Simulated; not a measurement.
# I_F (+1) in a 54-atom cell of LiF (Fm-3m), part 2 of 2

Aim: the structure, spin and electronic states of I_F in LiF (Fm-3m) with charge +1. The model is a cell of 54 host atoms with 1 F taken out and 1 I put in.

Plane-wave PAW DFT, PBEsol and HSE06; relaxation and single points of a defect supercell at fixed charge in a uniform background.

So far. Step 5 (Single point): Under HSE06 at the zone centre alone, the highest filled state is spin down, spread over 4 of 54 atoms, and the lowest empty one, 1.64 eV above it, is spin down, spread over 3 of 54 atoms.

**5. Single point (continued)**

Electrostatic potential energy in the ac plane at fractional y = 0.500, through the centre, with atoms of F and I within 0.45 Å of it. With pseudopotentials it is smooth inside the atoms' cores, unlike the true potential.

Values in eV, 13 rows by 16 columns, each cell a mean:
```
  8   6   4   8   8   8   7   2   7   8   8   8   4   6   8   8
  8 -10 -31 -13   7   8   2 -29 -25   3   8   7 -21 -29  -4   8
  8   3 -24 -30   1   8   8 -12 -31 -11   8   8  -3 -30 -22   7
  8   8   7   3   7   7   6   7   5   6   8   8   8   6   4   8
  8   8   8   8   7   3  -8 -11   0   7   8   8   8   8   8   8
  8 -11 -18   2   8   1 -29 -24 -24  -9   7   8  -9 -18   1   8
  8  -8 -35 -25   6   6 -17 -15  -2 -27  -2   8  -6 -35 -27   5
  8   8  -2  -8   7   8   4 -15 -27 -31  -7   6   8  -1  -8   6
  8   8   8   8   8   8   8   6   1  -2   3   7   8   8   8   8
  8   2  -4   6   8   8   6  -5   3   8   8   8  -4  -2   7   8
  8  -7 -35 -24   5   8   2 -31 -31   0   8   8 -19 -36 -14   8
  8   7 -11 -23   1   8   8  -5 -23  -7   8   8   4 -17 -17   7
  8   8   8   7   8   8   8   8   8   8   8   8   8   8   8   8
```
Columns run along a (8.5 Å; values clipped at the 3rd and 97th percentile), rows up along c (8.5 Å). Atoms in or near the plane, at fractional coordinates: F at (0.17, 0.16), F at (0.15, 0.50), F at (0.17, 0.83), F at (0.50, 0.16), I at (0.50, 0.50), F at (0.50, 0.84), F at (0.83, 0.17), F at (0.84, 0.50), F at (0.83, 0.84).

Valence density in the ac plane at fractional y = 0.500, through the centre, with atoms of F and I within 0.45 Å of it. It is the smooth field of the valence electrons, not physical close to the nuclei.

Ten even steps from '0' (0 e/Å³) to '9' (13 e/Å³), each cell a mean:
```
000000000000000000000000
000100000001000000010000
002430000024310000143100
002782000016830000178300
000374000003641000036410
000011000000110000001100
000000000000000000000000
000000000000000000000000
000000000000000000000000
000000000012100000010000
002420000047520000144100
003871000039951000159410
001473000015972000026510
000121000001341000001210
000000000000000000000000
000000000000000000000000
000000000000000000000000
000000000000000000010000
001420000013200000143000
002783000027830000178300
000374100004740000036410
000022000000220000001200
000000000000000000000000
000000000000000000000000
```
Columns run along a (8.5 Å), rows up along c (8.5 Å). Atoms in or near the plane, at fractional coordinates: F at (0.17, 0.16), F at (0.15, 0.50), F at (0.17, 0.83), F at (0.50, 0.16), I at (0.50, 0.50), F at (0.50, 0.84), F at (0.83, 0.17), F at (0.84, 0.50), F at (0.83, 0.84).

**6. Single point**

The energy is taken again at one point at (¼, ¼, ¼), on the same structure.

The sampling is now one point at (¼, ¼, ¼).

Input file qp1_M1.hybq/input.yaml:

```yaml
crystal:
  checkpoint: "../qp1_M1.hrelax.run"
  host: checkpoint
total_charge: 1
basis:
  ecutwfc: 420
  xc_grid: 2
hamiltonian:
  xc: hse06
  pseudopotentials: { kind: paw, paw: { folder: soft_1 } }
kpoints:
  mp_grid: { grid: [1, 1, 1], shift: [0.25, 0.25, 0.25] }
magnetization:
  spin_polarized: true
  initial_magnetization: 1
  spin_locking: { lock_magnetization: hard }
scf:
  occupations: { method: fermi_dirac, width: 0.01 }
  max_iter: 60
output:
  forces: true
  charged_corrections:
    epsilon: 2.09
    static_epsilon: 9.46
    defect_position: [0.5, 0.5, 0.5]
  eigenvalues: true
checkpoint:
  read: "../qp1_M1.hrelax.run"
  write: "../qp1_M1.hybq.run"
  compress: false
  write_wavefunctions: false
  write_every: 100000
```

Run with:

```
dft run input.yaml --threads 4 --pin off --max-ram 14131MiB --backend cpu --events-out ev --progress --plain --runs-dir out
```

The job ended after 3 min (4 threads of Arm Neoverse V1, shared host; peak memory 2 GiB).

Under HSE06 at one point at (¼, ¼, ¼) the largest force component on this structure is 0.02 eV/Å. Filled and empty levels lie 1.64 eV apart.

The largest moments in the atoms' spheres: I28 0.35, F12 0.05, F44 0.05, F24 0.05, F32 0.05, F30 0.03 μB.

From the caveats of place-levels on the HSE06 run of this state at one point at (¼, ¼, ¼), each cut to its opening words:

- charge +1 (1 μB): how wide its charge is, is not read beside other atoms or cores, and a band state would take no correction
- charge +1 (1 μB): its alignment with the host at atomic sites is doubtful: the cell is too small to show whether the defect's potential has decayed: take a larger one
- charge +1 (1 μB): flagged: stability check not made

**7. Summary of results**

```
charge                                                                 : +1
total moment                                                           : 1.00 μB, locked in the input
energy gained in the first finished relaxation of this state as set up : 6.16 eV, from the randomly displaced start
largest displacement from the ideal sites (HSE06)                      : 0.43 Å, counted against the far atoms
neighbours of I28 (HSE06)                                              : Li 2.39, Li 2.39, Li 2.39, Li 2.40, Li 2.40, Li 2.40 Å
correction by place-levels, image charge and alignment (HSE06)         : 1.17 eV
move of I28 off its site                                               : 0.01 Å
highest filled state at the first k-point                              : spin down, spread over 4 of 54 atoms
lowest empty state at the first k-point                                : 1.64 eV above it, spin down, spread over 3 of 54 atoms
largest moment in an atom's sphere                                     : 0.35 μB on I28, 0.0 Å from the centre
largest contact hyperfine coupling                                     : 157 MHz (19F, F12)
largest moment in an atom's sphere                                     : 0.35 μB on I28, 0.0 Å from the centre
```

At charge +1 the cell relaxes by 6.16 eV from its start (a figure that depends in part on that start) in its first finished relaxation; after the last one (HSE06) atoms stand up to 0.43 Å from the ideal sites; at the first k-point the highest filled state is spread over 4 of 54 atoms and the lowest empty one lies 1.64 eV above it. place-levels (HSE06) holds charge +1 at 1 μB, and puts (+1/0) at 3.44 eV above the valence top, with a gap of 11.55 eV. The energy fell by 6.164 eV from the randomly displaced start; against the sites as typed, Li29 ends farthest off, by 0.43 Å, once the mean shift is taken out. Under HSE06, first to last step the energy falls by 0.006 eV; the largest move, 0.013 Å, is that of Li35 and 1 other atom alike. Fixed occupations did not converge here, and a width of 0.01 eV did. What this leaves open: one k-point off the zone centre stands for the whole zone; the images are only 8.5 Å apart; spin–orbit coupling, which can matter with heavy atoms, is left out.

[Logs are printed without paths, hosts, clocks, repeated set-up lines and the standing remarks that a program may print on its own settings, such as how far it seeks lower states.]

[Hosts, paths, dates, database ids (printed as entryN), source tags and the programs' standing remarks are cut or masked in the printed files.]

[A defect's name tells the site on which it was built; relaxed atoms can leave that site.]

[For some hosts the program warned that the k-mesh of the response run may be too coarse for force constants and the static dielectric constant; such warnings are not shown here.]
